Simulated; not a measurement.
# V_O (site 2) in NbPO5 (P4/nmm), charge 0

Aim: the structure, spin and electronic states of V_O (site 2) in NbPO5 (P4/nmm) with charge 0. The model is a cell of 56 host atoms with 1 O taken out.

Method: plane-wave PAW DFT, PBEsol; relaxation and single points of a defect supercell.

**1. Set-up**

The cell holds 55 atoms: 8 Nb, 8 P and 39 O. Its edges and angles: a = 9.119 Å, b = 9.119 Å, c = 8.146 Å, α = 90.0°, β = 90.0°, γ = 90.0°. It derives from NbPO5 (space group P4/nmm). Nearest the centre at fractional (0.250, 0.250, 0.606): Nb3 at 1.77 Å, Nb31 at 2.30 Å, O19 at 2.82 Å, O9 at 2.82 Å, O17 at 2.82 Å, O11 at 2.82 Å, O46 at 2.84 Å, O37 at 2.84 Å.

As a file:

```xyz
55
Lattice="6.4483 6.4483 0.0000 -6.4483 6.4483 0.0000 0.0000 0.0000 8.1461" Properties=species:S:1:pos:R:3 pbc="T T T"
Nb   -3.2242    6.4483    0.9018
Nb    3.2242    6.4483    0.9018
Nb    0.0000    3.2242    3.1712
Nb    0.0000    9.6725    3.1712
P     0.0000    0.0000    2.0365
P     0.0000    6.4483    2.0365
P    -3.2242    3.2242    2.0365
P     3.2242    3.2242    2.0365
O     0.0000    5.1904    2.9175
O     0.0000   11.6387    2.9175
O     0.0000    1.2580    2.9175
O     0.0000    7.7063    2.9175
O     0.0000    3.2242    0.8671
O     0.0000    9.6725    0.8671
O    -3.2242    6.4483    3.2059
O     3.2242    6.4483    3.2059
O    -1.9662    3.2242    2.9175
O    -1.9662    9.6725    2.9175
O     1.9662    3.2242    2.9175
O     1.9662    9.6725    2.9175
O    -5.1904    6.4483    1.1555
O     1.2580    6.4483    1.1555
O    -3.2242    8.4145    1.1555
O     3.2242    8.4145    1.1555
O    -3.2242    4.4821    1.1555
O     3.2242    4.4821    1.1555
O    -1.2580    6.4483    1.1555
O     5.1904    6.4483    1.1555
Nb   -3.2242    6.4483    4.9749
Nb    3.2242    6.4483    4.9749
Nb    0.0000    3.2242    7.2443
Nb    0.0000    9.6725    7.2443
P     0.0000    0.0000    6.1096
P     0.0000    6.4483    6.1096
P    -3.2242    3.2242    6.1096
P     3.2242    3.2242    6.1096
O     0.0000    5.1904    6.9906
O     0.0000   11.6387    6.9906
O     0.0000    1.2580    6.9906
O     0.0000    7.7063    6.9906
O     0.0000    9.6725    4.9402
O    -3.2242    6.4483    7.2789
O     3.2242    6.4483    7.2789
O    -1.9662    3.2242    6.9906
O    -1.9662    9.6725    6.9906
O     1.9662    3.2242    6.9906
O     1.9662    9.6725    6.9906
O    -5.1904    6.4483    5.2285
O     1.2580    6.4483    5.2285
O    -3.2242    8.4145    5.2285
O     3.2242    8.4145    5.2285
O    -3.2242    4.4821    5.2285
O     3.2242    4.4821    5.2285
O    -1.2580    6.4483    5.2285
O     5.1904    6.4483    5.2285
```

The host's dielectric constants go in as inputs: (4.22, 4.22, 4.06) for the electrons alone, (14.19, 14.19, 7.81) with the ions, computed on the host (DFPT, PBEsol).

The cell's shortest repeat is 8.1 Å.

**2. Geometry, PBEsol**

Random displacements of about 0.03 Å break the site symmetry at the start, so that the relaxation can reach a distorted minimum if there is one. Forces are taken at one point at (¼, ¼, ¼).

q0.relax/input.yaml

```yaml
crystal:
  lattice:
    - [6.44834436, 6.44834436, 0.0]
    - [-6.44834436, 6.44834436, 0.0]
    - [0.0, 0.0, 4.07303905]
  atoms:
    - { symbol: Nb, position: [0.25, 0.75, 0.22141392] }
    - { symbol: Nb, position: [0.75, 0.25, 0.22141392] }
    - { symbol: Nb, position: [0.25, 0.25, 0.77858608] }
    - { symbol: Nb, position: [0.75, 0.75, 0.77858608] }
    - { symbol: P, position: [0.0, 0.0, 0.5] }
    - { symbol: P, position: [0.5, 0.5, 0.5] }
    - { symbol: P, position: [0.0, 0.5, 0.5] }
    - { symbol: P, position: [0.5, 0.0, 0.5] }
    - { symbol: O, position: [0.40245816, 0.40245816, 0.71630465] }
    - { symbol: O, position: [0.90245816, 0.90245816, 0.71630465] }
    - { symbol: O, position: [0.09754184, 0.09754184, 0.71630465] }
    - { symbol: O, position: [0.59754184, 0.59754184, 0.71630465] }
    - { symbol: O, position: [0.25, 0.25, 0.2128988] }
    - { symbol: O, position: [0.75, 0.75, 0.2128988] }
    - { symbol: O, position: [0.25, 0.75, 0.7871012] }
    - { symbol: O, position: [0.75, 0.25, 0.7871012] }
    - { symbol: O, position: [0.09754184, 0.40245816, 0.71630465] }
    - { symbol: O, position: [0.59754184, 0.90245816, 0.71630465] }
    - { symbol: O, position: [0.40245816, 0.09754184, 0.71630465] }
    - { symbol: O, position: [0.90245816, 0.59754184, 0.71630465] }
    - { symbol: O, position: [0.09754184, 0.90245816, 0.28369535] }
    - { symbol: O, position: [0.59754184, 0.40245816, 0.28369535] }
    - { symbol: O, position: [0.40245816, 0.90245816, 0.28369535] }
    - { symbol: O, position: [0.90245816, 0.40245816, 0.28369535] }
    - { symbol: O, position: [0.09754184, 0.59754184, 0.28369535] }
    - { symbol: O, position: [0.59754184, 0.09754184, 0.28369535] }
    - { symbol: O, position: [0.40245816, 0.59754184, 0.28369535] }
    - { symbol: O, position: [0.90245816, 0.09754184, 0.28369535] }
  supercell: [1, 1, 2]
  defects: [{ vacancy: 40 }]
basis:
  ecutwfc: 420
  xc_grid: 2
hamiltonian:
  xc: pbesol
kpoints:
  mp_grid: { grid: [1, 1, 1], shift: [0.25, 0.25, 0.25] }
scf:
  occupations: { method: fixed }
  max_iter: 80
output:
  forces: true
  charged_corrections: { epsilon: [4.22, 4.22, 4.06], static_epsilon: [14.19, 14.19, 7.81] }
relax:
  f_tol: 0.02
  max_steps: 80
  random_displacement: { amplitude: 0.03, seed: 8712 }
checkpoint:
  write: "../q0.relax.run"
  compress: false
  write_wavefunctions: true
  write_every: 100000
```

The run is started by

```sh
dft run input.yaml --threads 2 --pin off --max-ram 3768MiB --backend cpu --events-out ev --progress --plain --runs-dir out
```

Numbers of over 12 decimals in the logs are rounded to 6 here.

The log of the run:

```text
[... repeated set-up lines and file paths are left out, and long positions are rounded to six places ...]
Engine: dft, aarch64-unknown-linux-gnu
Pseudopotentials: kind: paw
Pseudopotential: Nb, paw, valence charge 13, recommended cutoff 420 eV (normal), Nb.paw
Pseudopotential: P, paw, valence charge 5, recommended cutoff 420 eV (normal), P.paw
Pseudopotential: O, paw, valence charge 6, recommended cutoff 420 eV (normal), O.paw
Functional definition: PBEsol
  exchange = pbesol_x
  correlation = pbesol_c
Crystal: 55 atoms, lattice volume = 677.447 Å³
Basis set: ecut = 420 eV, 13311 PW (Γ), exchange–correlation on 128×128×120 points (8 copies of the dense FFT grid, shifted against one another)
Bands: 244, of which v1, the nominal top of the filled ones, is band 189 counted from 1 (188 counted from 0)
Symmetry: 1 space group operations
k-points: 1
Non-local potential: Nb, projectors of the file, l = 0: 3, l = 1: 2, l = 2: 2, l = 3: 1
Non-local potential: P, projectors of the file, l = 0: 2, l = 1: 2, l = 2: 2
Non-local potential: O, projectors of the file, l = 0: 2, l = 1: 2, l = 2: 1
PAW form: soft (Blöchl's): semilocal exchange-correlation on the pseudo side does not see the compensation charge
PAW frozen core: Nb, regenerated for the run's functional, and the local potential with it (the file was generated under x = pbe(κ = 0.804, μ = 0.219515), c = pbe(β = 0.066725))
PAW frozen core: P, regenerated for the run's functional, and the local potential with it (the file was generated under x = pbe(κ = 0.804, μ = 0.219515), c = pbe(β = 0.066725))
PAW frozen core: O, regenerated for the run's functional, and the local potential with it (the file was generated under x = pbe(κ = 0.804, μ = 0.219515), c = pbe(β = 0.066725))
PAW one-centre angular grid: Nb, 590 points (default); XC on 64 Gauss nodes
PAW one-centre angular grid: P, 110 points (default); XC on 64 Gauss nodes
PAW one-centre angular grid: O, 110 points (default); XC on 64 Gauss nodes
Initial density: superposition of atomic densities (neutral atoms: chi_scale 0, normalization atom), corrected by the library's trained network
Initial wavefunctions: pseudopotential atomic-orbital guess
Functional: x = pbesol(κ = 0.804, μ = 0.123457), c = pbesol(β = 0.046)
SCF iter   1: F=—  HF=-63792.377870 eV  |F-HF|=—  |Δ(HF+E_count)|=         —  Δρ=1.86e-2  dr2=3.24e0  ethr=1.77e-3  ⟨swp⟩=5.0  Hψ=816  notcnv=0  defer=51
preconditioner: auto → Resta (q_TF=auto, 2.475 Å⁻¹)  ε∞=4.6  [insulator: Δε(μ)=0.439 eV  Ē_g=13.336 eV  n_scr=162 (ndim 8)  ℏωp=25.3 eV  f_vac=0.077  ε∞_Penn≈4.6]
SCF iter   2: F=—  HF=-63791.736692 eV  |F-HF|=—  |Δ(HF+E_count)|=   6.41e-1  Δρ=7.82e-3  dr2=6.56e-1  ethr=8.57e-4  ⟨swp⟩=3.0  Hψ=384  notcnv=0  defer=49
SCF iter   3: F=—  HF=-63791.616813 eV  |F-HF|=—  |Δ(HF+E_count)|=   1.20e-1  Δρ=3.90e-3  dr2=2.07e-1  ethr=1.74e-4  ⟨swp⟩=3.0  Hψ=415  notcnv=0  defer=53
SCF iter   4: F=—  HF=-63791.589795 eV  |F-HF|=—  |Δ(HF+E_count)|=   2.70e-2  Δρ=1.05e-2  dr2=7.24e-1  ethr=5.47e-5  ⟨swp⟩=4.0  Hψ=567  notcnv=0  defer=53  recentre
SCF iter   5: F=—  HF=-63791.591824 eV  |F-HF|=—  |Δ(HF+E_count)|=   2.03e-3  Δρ=2.93e-3  dr2=1.06e-1  ethr=5.47e-5  ⟨swp⟩=4.0  Hψ=417  notcnv=0  defer=53
SCF iter   6: F=—  HF=-63791.575591 eV  |F-HF|=—  |Δ(HF+E_count)|=   1.62e-2  Δρ=1.84e-3  dr2=3.13e-2  ethr=2.81e-5  ⟨swp⟩=3.0  Hψ=202  notcnv=0  defer=53
SCF iter   7: F=—  HF=-63791.571877 eV  |F-HF|=—  |Δ(HF+E_count)|=   3.71e-3  Δρ=1.03e-3  dr2=8.97e-3  ethr=8.28e-6  ⟨swp⟩=3.0  Hψ=366  notcnv=0  defer=53
SCF iter   8: F=—  HF=-63791.572071 eV  |F-HF|=—  |Δ(HF+E_count)|=   1.94e-4  Δρ=3.58e-4  dr2=9.82e-4  ethr=2.37e-6  ⟨swp⟩=2.0  Hψ=246  notcnv=0  defer=51
SCF iter   9: F=—  HF=-63791.572034 eV  |F-HF|=—  |Δ(HF+E_count)|=   3.64e-5  Δρ=3.81e-4  dr2=5.77e-4  ethr=2.60e-7  ⟨swp⟩=3.0  Hψ=384  notcnv=0  defer=53
SCF iter  10: F=—  HF=-63791.572044 eV  |F-HF|=—  |Δ(HF+E_count)|=   9.11e-6  Δρ=4.64e-4  dr2=1.00e-3  ethr=1.53e-7  ⟨swp⟩=2.0  Hψ=355  notcnv=0  defer=53
SCF iter  11: F=—  HF=-63791.572009 eV  |F-HF|=—  |Δ(HF+E_count)|=   3.43e-5  Δρ=9.61e-5  dr2=4.94e-5  ethr=1.53e-7  ⟨swp⟩=2.0  Hψ=198  notcnv=0  defer=53
SCF iter  12: F=—  HF=-63791.572007 eV  |F-HF|=—  |Δ(HF+E_count)|=   2.36e-6  Δρ=4.91e-5  dr2=1.55e-5  ethr=1.31e-8  ⟨swp⟩=3.0  Hψ=384  notcnv=0  defer=53
SCF iter  13: F=-63791.572008 eV  HF=-63791.572008 eV  |F-HF|=6.59e-8  |Δ(HF+E_count)|=   7.76e-7  Δρ=1.40e-5  dr2=1.35e-6  ethr=2.65e-9  ⟨swp⟩=5.0  Hψ=658  notcnv=0
SCF 1 converged in 13 iterations: F = -63791.572008 eV  dr2 = 1.35e-6
  greatest PAW one-centre occupation: 0.998 electrons in one spin orbital (limit 2), on the Nb atom at site 1 (counted from 0), in its partial waves of l = 0
relax step   1: F+E_penalty+E_count = -63791.57200768 eV  Δ(F+E_penalty+E_count) = +0.000e0 eV  max|allowed force component| = 2.727e0 eV/Å  Δτ_max = 0.0000 Å  (13 SCF iters, dr2 threshold 1.00e-5 eV, accepted)
[... the SCF cycles and remarks between the steps are left out from here to the last step ...]
relax step   2: F+E_penalty+E_count = -63792.19903111 eV  Δ(F+E_penalty+E_count) = -6.270e-1 eV  max|allowed force component| = 1.776e0 eV/Å  Δτ_max = 0.1413 Å  (7 SCF iters, dr2 threshold 1.00e-4 eV, accepted)
relax step   3: F+E_penalty+E_count = -63792.45447039 eV  Δ(F+E_penalty+E_count) = -2.554e-1 eV  max|allowed force component| = 2.393e-1 eV/Å  Δτ_max = 0.0479 Å  (7 SCF iters, dr2 threshold 1.00e-4 eV, accepted)
relax step   4: F+E_penalty+E_count = -63792.46609787 eV  Δ(F+E_penalty+E_count) = -1.163e-2 eV  max|allowed force component| = 9.098e-2 eV/Å  Δτ_max = 0.0424 Å  (7 SCF iters, dr2 threshold 3.58e-6 eV, accepted)
relax step   5: F+E_penalty+E_count = -63792.46915287 eV  Δ(F+E_penalty+E_count) = -3.055e-3 eV  max|allowed force component| = 7.260e-2 eV/Å  Δτ_max = 0.0113 Å  (7 SCF iters, dr2 threshold 5.17e-7 eV, accepted)
relax step   6: F+E_penalty+E_count = -63792.47079733 eV  Δ(F+E_penalty+E_count) = -1.644e-3 eV  max|allowed force component| = 4.942e-2 eV/Å  Δτ_max = 0.0090 Å  (7 SCF iters, dr2 threshold 7.62e-7 eV, accepted)
relax step   7: F+E_penalty+E_count = -63792.47158839 eV  Δ(F+E_penalty+E_count) = -7.911e-4 eV  max|allowed force component| = 4.845e-2 eV/Å  Δτ_max = 0.0432 Å  (8 SCF iters, dr2 threshold 1.13e-6 eV, accepted)
relax step   8: F+E_penalty+E_count = -63792.47231077 eV  Δ(F+E_penalty+E_count) = -7.224e-4 eV  max|allowed force component| = 3.021e-2 eV/Å  Δτ_max = 0.0189 Å  (6 SCF iters, dr2 threshold 1.09e-6 eV, accepted)
SCF iter   1: F=—  HF=-63792.471401 eV  |F-HF|=—  |Δ(HF+E_count)|=         —  Δρ=4.16e-4  dr2=6.95e-4  ethr=9.73e-7  ⟨swp⟩=5.0  Hψ=473  notcnv=0  defer=53
SCF iter   2: F=—  HF=-63792.471321 eV  |F-HF|=—  |Δ(HF+E_count)|=   7.96e-5  Δρ=2.19e-4  dr2=1.78e-4  ethr=1.84e-7  ⟨swp⟩=2.0  Hψ=371  notcnv=0  defer=52
SCF iter   3: F=—  HF=-63792.471319 eV  |F-HF|=—  |Δ(HF+E_count)|=   2.73e-6  Δρ=1.27e-4  dr2=7.02e-5  ethr=4.71e-8  ⟨swp⟩=3.0  Hψ=322  notcnv=0  defer=50
SCF iter   4: F=—  HF=-63792.472398 eV  |F-HF|=—  |Δ(HF+E_count)|=   1.08e-3  Δρ=2.31e-5  dr2=4.22e-6  ethr=1.86e-8  ⟨swp⟩=2.0  Hψ=321  notcnv=0  defer=53
SCF iter   5: F=—  HF=-63792.472398 eV  |F-HF|=—  |Δ(HF+E_count)|=   6.82e-8  Δρ=1.23e-5  dr2=1.19e-6  ethr=1.12e-9  ⟨swp⟩=3.0  Hψ=385  notcnv=0  defer=53
SCF iter   6: F=—  HF=-63792.472398 eV  |F-HF|=—  |Δ(HF+E_count)|=   2.15e-8  Δρ=5.00e-6  dr2=1.78e-7  ethr=3.14e-10  ⟨swp⟩=2.0  Hψ=317  notcnv=0  defer=53
SCF iter   7: F=-63792.472398 eV  HF=-63792.472398 eV  |F-HF|=2.34e-8  |Δ(HF+E_count)|=   5.26e-8  Δρ=2.63e-6  dr2=5.22e-8  ethr=2.65e-11  ⟨swp⟩=5.0  Hψ=739  notcnv=0
SCF 9 converged in 7 iterations: F = -63792.472398 eV  dr2 = 5.22e-8
relax step   9: F+E_penalty+E_count = -63792.47239774 eV  Δ(F+E_penalty+E_count) = -8.697e-5 eV  max|allowed force component| = 1.563e-2 eV/Å  Δτ_max = 0.0043 Å  (7 SCF iters, accepted)
NSCF: frozen V_eff on 1 k-points
the band table was solved once a step of the walk had ended and its energy, with any forces and stress, was formed, with the checks that follow a solve (1151 applications of the Hamiltonian). They found nothing against the state; [...]
SCF converged after 7 iterations
Free energy (F): -63792.472398 eV
Harris-Foulkes:  -63792.472398 eV  (|F-HF|=2.34e-8)
Internal energy: -63792.472398 eV  (E = F + TS)
E sigma→0 (E₀):  -63792.472398 eV
Fermi energy:    8.590650 eV
--- Per-component energies (eV) ---
  E_band       = -2452.620378
  E_kinetic    = 10636.362565
  E_local      = -25738.384133  (includes V_loc(G=0)·N_el)
  E_nonlocal   = 3066.482364
  E_hartree    = 8871.533576
  E_xc         = -4726.398307
  E_vxc        = -5831.421248  (∫ρ·V_xc dr)
  E_paw        = -34520.538530  (= ΣΔE_a)
  E_vpaw       = -2328.824821  (= ΣTr[D̂ρ^β])
  E_aug_tail   = 0.096554  (compensation charges beyond the density's cutoff)
  E_ewald      = -21384.881157
  E_core_change = 3.254668  (= ΣΔE_core)
  E_smearing   = -0.000000  (= −TS)
  E_closure    = -0.000000  (closes the sum)
  Σ components = -63792.472398   (vs F -63792.472398, Δ=0.00e0)
--- Forces (eV/Å), atoms counted from 1 ---
  atom   1  Nb    -0.00044399    -0.00143631     0.00067305
  atom   2  Nb     0.00086468     0.00231788     0.00302843
  atom   3  Nb    -0.00341847     0.00375309     0.00539253
  [... 5 atoms left out ...]
  atom   9  O     -0.00037558    -0.00088031    -0.00245129
  [... 1 atom left out ...]
  atom  11  O      0.00250581    -0.00095459    -0.00120750
  [... 5 atoms left out ...]
  atom  17  O      0.00199162    -0.00086593    -0.00095013
  [... 1 atom left out ...]
  atom  19  O     -0.00039465    -0.00035083    -0.00234537
  [... 11 atoms left out ...]
  atom  31  Nb     0.00032952     0.00346373    -0.01182434
  [... 5 atoms left out ...]
  atom  37  O      0.00068019    -0.00650788     0.00745683
  [... 1 atom left out ...]
  atom  39  O     -0.00008125     0.00885850    -0.00020427
  [... 4 atoms left out ...]
  atom  44  O      0.00903665    -0.00237791     0.00319149
  [... 1 atom left out ...]
  atom  46  O     -0.01043328    -0.00328770     0.00262238
  [... 9 atoms left out ...]
  max |Σ_I F_I| component: 1.66e-4 eV/Å
--- Band table (eV) ---
  k-point 0: bands = ["-49.1477", "-49.0911", "-49.0907", "-49.0707", [... 236 left out ...] "15.4753", "15.5285", "15.5354", "15.6444"]
--- Relaxed structure (9 steps of the walk, 9 accepted, 0 SCFs on fresh bases) ---
  F+E_penalty+E_count = -63792.47239774 eV   max|allowed force component| = 1.563e-2 eV/Å
  atoms:
    - { symbol: Nb, position: [0.250124, 0.749535, 0.112406] }
    - { symbol: Nb, position: [0.749730, 0.249924, 0.112408] }
    - { symbol: Nb, position: [0.248982, 0.248721, 0.397642] }
    [... 5 atoms left out ...]
    - { symbol: O, position: [0.400006, 0.399673, 0.363811] }
    [... 1 atom left out ...]
    - { symbol: O, position: [0.099104, 0.098930, 0.363536] }
    [... 5 atoms left out ...]
    - { symbol: O, position: [0.099103, 0.399105, 0.361310] }
    [... 1 atom left out ...]
    - { symbol: O, position: [0.399273, 0.098805, 0.361368] }
    [... 11 atoms left out ...]
    - { symbol: Nb, position: [0.251097, 0.251012, 0.880130] }
    [... 5 atoms left out ...]
    - { symbol: O, position: [0.403854, 0.404006, 0.853610] }
    [... 1 atom left out ...]
    - { symbol: O, position: [0.097986, 0.097802, 0.854364] }
    [... 4 atoms left out ...]
    - { symbol: O, position: [0.097542, 0.403421, 0.853167] }
    [... 1 atom left out ...]
    - { symbol: O, position: [0.403671, 0.097607, 0.853089] }
    [... 9 atoms left out ...]
```

Elapsed: 2.1 min, on 2 threads of Arm Neoverse V2, shared host; peak memory 1.2 GiB; 4.2 min of CPU time.

Step by step:

| step | energy less that of the first step (eV) | largest force component (eV/Å) |
| --- | --- | --- |
| 1 | 0.0000 | 2.7266 |
| 2 | -0.6270 | 1.7760 |
| 3 | -0.8825 | 0.2393 |
| 4 | -0.8941 | 0.0910 |
| 5 | -0.8971 | 0.0726 |
| 6 | -0.8988 | 0.0494 |
| 7 | -0.8996 | 0.0485 |
| 8 | -0.9003 | 0.0302 |
| 9 | -0.9004 | 0.0156 |

The atoms that moved most (Å, from the sites as typed, ahead of the random displacement, the mean shift of all atoms taken out):

| atom | dx | dy | dz | length |
| --- | --- | --- | --- | --- |
| O13 | 0.000 | 0.053 | -0.111 | 0.123 |
| Nb31 | 0.000 | 0.011 | -0.073 | 0.074 |
| Nb3 | 0.001 | -0.017 | 0.070 | 0.072 |
| O9 | 0.001 | -0.036 | 0.048 | 0.060 |
| O11 | 0.000 | 0.017 | 0.046 | 0.049 |
| O27 | 0.003 | -0.030 | 0.032 | 0.044 |
| O17 | 0.031 | -0.014 | 0.027 | 0.043 |
| O19 | -0.030 | -0.015 | 0.028 | 0.043 |

The largest force component ends at 0.0156 eV/Å, within the tolerance of 0.02 eV/Å. The energy fell by 0.90 eV, counted from the randomly displaced start.

Neighbours of the ideal centre at the end:

| atom | distance (Å) |
| --- | --- |
| Nb3 | 1.701 |
| Nb31 | 2.229 |
| O9 | 2.764 |
| O11 | 2.776 |
| O17 | 2.780 |
| O19 | 2.782 |
| O39 | 2.815 |
| O44 | 2.816 |
| O46 | 2.816 |
| O37 | 2.827 |

(Part 1 of 2 ends here.)

[Logs are printed without paths, hosts, clocks, repeated set-up lines and the standing remarks that a program may print on its own settings, such as how far it seeks lower states.]

[Hosts, paths, dates, database ids (printed as entryN), source tags and the programs' standing remarks are cut or masked in the printed files.]

[A defect's name tells the site on which it was built; relaxed atoms can leave that site.]

[For some hosts the program warned that the k-mesh of the response run may be too coarse for force constants and the static dielectric constant; such warnings are not shown here.]
